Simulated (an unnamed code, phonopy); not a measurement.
# Quasi-harmonic thermodynamics of CaS (Oldhamite, Fm-3m), part 2 of 2

How much does CaS (Oldhamite) expand with temperature?

Measurements to reproduce:
- heat capacity C_P per formula unit 47.4 J/mol/K near room temperature (given in “High-Throughput Prediction of Finite-Temperature Properties using the Quasi-Harmonic Approximation”, 2016, arXiv:1603.06924)

unnamed code; DFT RPBE, scalar-relativistic, plane waves, PAW.

So far, principal linear expansion coefficients at 298 K (× 1e-6/K): step 6 (the quasi-harmonic study, q-mesh 2×2×2) 17.7. The relaxed cell has a = 5.787 Å (conventional setting).

The database entry behind the starting cell differs from later determinations by our own check (0.1 to 0.3 % short, probably kX units), so it need not match the best structure at ambient conditions.

### Step 8. Phonons on strained cells, q-mesh 4×4×4 (continued)

Quasi-harmonic; a, b, c are the run's own cell vectors. Expansion, by row:

| T (K) | a (Å) | b (Å) | c (Å) | alpha (deg) | beta (deg) | gamma (deg) | cell volume (Å³/cell) | alpha_a (1e-6/K) | alpha_b (1e-6/K) | alpha_c (1e-6/K) | alpha_V (1e-6/K) | C_P (J/mol-atom/K) | C_V (J/mol-atom/K) | S (J/mol-atom/K) | B_T (GPa) | B_S (GPa) | Grueneisen | extrapolation | fit error (1e-6/K) |
| --- | --- | --- | --- | --- | --- | --- | --- | --- | --- | --- | --- | --- | --- | --- | --- | --- | --- | --- | --- |
| 0 | 4.102 | 4.102 | 4.102 | 60 | 60 | 60 | 48.79 | 0 | 0 | 0 | 0 | 0 | 0 | 0 | 50.58 | 50.58 | - | 0 | 0 |
| 50 | 4.102 | 4.102 | 4.102 | 60 | 60 | 60 | 48.8 | 3.13 | 3.13 | 3.13 | 9.4 | 4.956 | 4.953 | 1.704 | 50.51 | 50.55 | 1.409 | 0 | 0.01 |
| 100 | 4.103 | 4.103 | 4.103 | 60 | 60 | 60 | 48.85 | 10.31 | 10.31 | 10.31 | 30.93 | 14.77 | 14.7 | 8.437 | 50.08 | 50.32 | 1.55 | 0 | 0.02 |
| 150 | 4.106 | 4.106 | 4.106 | 60 | 60 | 60 | 48.94 | 14 | 14 | 14 | 41.99 | 19.6 | 19.41 | 15.46 | 49.47 | 49.96 | 1.577 | 0 | 0.03 |
| 200 | 4.109 | 4.109 | 4.109 | 60 | 60 | 60 | 49.05 | 15.88 | 15.88 | 15.88 | 47.64 | 21.92 | 21.59 | 21.46 | 48.8 | 49.54 | 1.59 | 0 | 0.02 |
| 250 | 4.112 | 4.112 | 4.112 | 60 | 60 | 60 | 49.17 | 17.02 | 17.02 | 17.02 | 51.06 | 23.2 | 22.73 | 26.5 | 48.11 | 49.09 | 1.6 | 0 | 0.01 |
| 298.1 | 4.116 | 4.116 | 4.116 | 60 | 60 | 60 | 49.29 | 17.81 | 17.81 | 17.81 | 53.42 | 23.97 | 23.37 | 30.65 | 47.42 | 48.63 | 1.609 | 0 | 0.03 |
| 300 | 4.116 | 4.116 | 4.116 | 60 | 60 | 60 | 49.3 | 17.83 | 17.83 | 17.83 | 53.5 | 23.99 | 23.39 | 30.8 | 47.39 | 48.61 | 1.609 | 0 | 0.03 |
| 350 | 4.12 | 4.12 | 4.12 | 60 | 60 | 60 | 49.43 | 18.49 | 18.49 | 18.49 | 55.46 | 24.54 | 23.79 | 34.55 | 46.66 | 48.12 | 1.619 | 0 | 0.05 |
| 400 | 4.123 | 4.123 | 4.123 | 60 | 60 | 60 | 49.57 | 19.06 | 19.06 | 19.06 | 57.19 | 24.96 | 24.06 | 37.85 | 45.9 | 47.61 | 1.628 | 0 | 0.06 |
| 450 | 4.127 | 4.127 | 4.127 | 60 | 60 | 60 | 49.72 | 19.6 | 19.6 | 19.6 | 58.8 | 25.3 | 24.25 | 40.81 | 45.13 | 47.09 | 1.638 | 0 | 0.06 |
| 500 | 4.131 | 4.131 | 4.131 | 60 | 60 | 60 | 49.87 | 20.13 | 20.13 | 20.13 | 60.38 | 25.6 | 24.39 | 43.49 | 44.35 | 46.55 | 1.649 | 0 | 0.05 |
| 550 | 4.136 | 4.136 | 4.136 | 60 | 60 | 60 | 50.02 | 20.65 | 20.65 | 20.65 | 61.96 | 25.87 | 24.48 | 45.94 | 43.54 | 46 | 1.66 | 0 | 0.02 |
| 600 | 4.14 | 4.14 | 4.14 | 60 | 60 | 60 | 50.18 | 21.2 | 21.2 | 21.2 | 63.59 | 26.13 | 24.56 | 48.21 | 42.72 | 45.44 | 1.671 | 0 | 0.05 |
| 650 | 4.144 | 4.144 | 4.144 | 60 | 60 | 60 | 50.34 | 21.76 | 21.76 | 21.76 | 65.28 | 26.38 | 24.62 | 50.31 | 41.87 | 44.86 | 1.683 | 0 | 0.09 |
| 700 | 4.149 | 4.149 | 4.149 | 60 | 60 | 60 | 50.5 | 22.35 | 22.35 | 22.35 | 67.05 | 26.63 | 24.67 | 52.27 | 41.01 | 44.27 | 1.695 | 0 | 0.11 |
| 750 | 4.154 | 4.154 | 4.154 | 60 | 60 | 60 | 50.68 | 22.98 | 22.98 | 22.98 | 68.93 | 26.89 | 24.7 | 54.12 | 40.12 | 43.67 | 1.708 | 0 | 0.11 |
| 800 | 4.159 | 4.159 | 4.159 | 60 | 60 | 60 | 50.85 | 23.65 | 23.65 | 23.65 | 70.94 | 27.15 | 24.74 | 55.86 | 39.22 | 43.05 | 1.722 | 0 | 0.08 |

Expansion coefficient against temperature; values in 1e-6/K:

| temperature (K) | volume | principal 1 |
| --- | --- | --- |
| 0 | 0 | 0 |
| 50 | 9.4 | 3.13 |
| 100 | 30.9 | 10.3 |
| 150 | 42.0 | 14 |
| 200 | 47.6 | 15.9 |
| 250 | 51.1 | 17.0 |
| 298 | 53.4 | 17.8 |
| 300 | 53.5 | 17.8 |
| 350 | 55.5 | 18.5 |
| 400 | 57.2 | 19.1 |
| 450 | 58.8 | 19.6 |
| 500 | 60.4 | 20.1 |
| 550 | 62.0 | 20.6 |
| 600 | 63.6 | 21.2 |
| 650 | 65.3 | 21.8 |
| 700 | 67.0 | 22.4 |
| 750 | 68.9 | 23.0 |
| 800 | 70.9 | 23.6 |

Changing the q-mesh (2×2×2 → 4×4×4) takes the volume expansion at 298 K from 53.1 to 53.4 × 10⁻⁶/K and B_T from 47.5 to 47.4 GPa.

### Step 9. Quasi-harmonic fit by phonopy

This step: DFT RPBE, scalar-relativistic, plane waves, PAW (phonopy 4.10.0).

This step gave:

- volume expansion coefficient at 300 K: 53.42 1e-6/K
- isothermal bulk modulus at 300 K: 47.39 GPa
- Grüneisen parameter at 300 K: 1.607

Table of energy (each curve on its own zero) by volume; values in meV/atom:

| volume (Å³/atom) | static | F at 0 K | F at 300 K | F at 800 K |
| --- | --- | --- | --- | --- |
| 24.230 | 0 | 1.66 | 4.15 | 10.5 |
| 24.595 | 0.89 | 1.74 | 3.08 | 6.45 |
| 24.991 | 3.69 | 3.68 | 3.74 | 3.83 |
| 25.380 | 8.18 | 7.35 | 6.09 | 2.89 |
| 25.775 | 14.4 | 12.7 | 10.1 | 3.45 |

Phonopy-qha, vinet fit of F(V) at each temperature. Qha vinet, by row:

| T (K) | fitted volume (Å³/atom) | alpha_V (1e-6/K) | B_T (GPa) | C_P (J/mol-atom/K) | Grueneisen |
| --- | --- | --- | --- | --- | --- |
| 100 | 24.42 | 29.08 | 50.07 | 14.29 | 1.457 |
| 150 | 24.47 | 41.12 | 49.47 | 19.57 | 1.545 |
| 200 | 24.52 | 47.28 | 48.8 | 22 | 1.578 |
| 250 | 24.59 | 50.9 | 48.11 | 23.28 | 1.595 |
| 300 | 24.65 | 53.42 | 47.39 | 24.06 | 1.607 |
| 350 | 24.72 | 55.41 | 46.66 | 24.6 | 1.618 |
| 400 | 24.79 | 57.16 | 45.91 | 25.01 | 1.628 |
| 450 | 24.86 | 58.79 | 45.14 | 25.34 | 1.638 |
| 500 | 24.93 | 60.37 | 44.35 | 25.63 | 1.649 |
| 550 | 25.01 | 61.97 | 43.54 | 25.9 | 1.66 |
| 600 | 25.09 | 63.6 | 42.72 | 26.15 | 1.671 |
| 650 | 25.17 | 65.29 | 41.88 | 26.4 | 1.683 |
| 700 | 25.25 | 67.07 | 41.01 | 26.65 | 1.696 |
| 750 | 25.34 | 68.95 | 40.13 | 26.9 | 1.709 |

Volume expansion coefficient against temperature; values in 1e-6/K:

| temperature (K) | phonopy-qha, Vinet | unnamed code's own study |
| --- | --- | --- |
| 100 | 29.1 | 30.9 |
| 150 | 41.1 | 42.0 |
| 200 | 47.3 | 47.6 |
| 250 | 50.9 | 51.1 |
| 300 | 53.4 | 53.5 |
| 350 | 55.4 | 55.5 |
| 400 | 57.2 | 57.2 |
| 450 | 58.8 | 58.8 |
| 500 | 60.4 | 60.4 |
| 550 | 62.0 | 62.0 |
| 600 | 63.6 | 63.6 |
| 650 | 65.3 | 65.3 |
| 700 | 67.1 | 67.0 |
| 750 | 69.0 | 68.9 |

The fit gives a volume expansion of 53.4 × 10⁻⁶/K at 300 K, against 53.4 at 298 K from the study itself, whose static fit uses more cells.

### Step 10. What came out

- settings of these figures: RPBE, 487.2 eV, k 8×8×8, q 4×4×4
- volume expansion coefficient at 298 K: 53.42 1e-6/K
- C_P at 298 K: 23.97 J/mol-atom/K
- entropy at 298 K: 30.65 J/mol-atom/K
- isothermal bulk modulus at 298 K: 47.42 GPa
- Grüneisen parameter at 298 K: 1.609
- volume at 298 K: 24.65 Å³/atom
- principal linear expansion coefficients at 298 K: 17.81, 17.81, 17.81 1e-6/K

What this shows: Near room temperature CaS (Oldhamite) expands by 53.4 × 10⁻⁶/K in volume by RPBE, with C_P = 24.0 J/(mol K) per mole of atoms and B_T = 47.4 GPa. C_P at room temperature is 96 % of the classical 3R an atom; C_V is 94 %, and the rest is expansion work. A measured heat capacity per formula unit near room temperature is 47.4 J/mol/K (arXiv:1603.06924); the calculated 47.9 J/mol/K differs by +1 %. Changing the q-mesh moves the volume expansion at 298 K between 53.1 and 53.4 × 10⁻⁶/K, while the CPU time spans a factor of 5.7. The PAW files were made for PBE and are used here under another functional, for which the program regenerates the frozen cores.

Measured cost: 15 min on 2 threads of Arm Neoverse V2, shared host (unnamed code, DFPT phonons and thermal expansion, RPBE, CaS, 2 atoms, k-mesh 8×8×8, cutoff 487.2 eV, q-mesh 4×4×4).

[Hosts, paths, dates, database ids (printed as entryN), source tags and the programs' standing remarks are cut or masked in the printed files.]

[A step with changed settings may run another functional than the one named; its input shows which.]
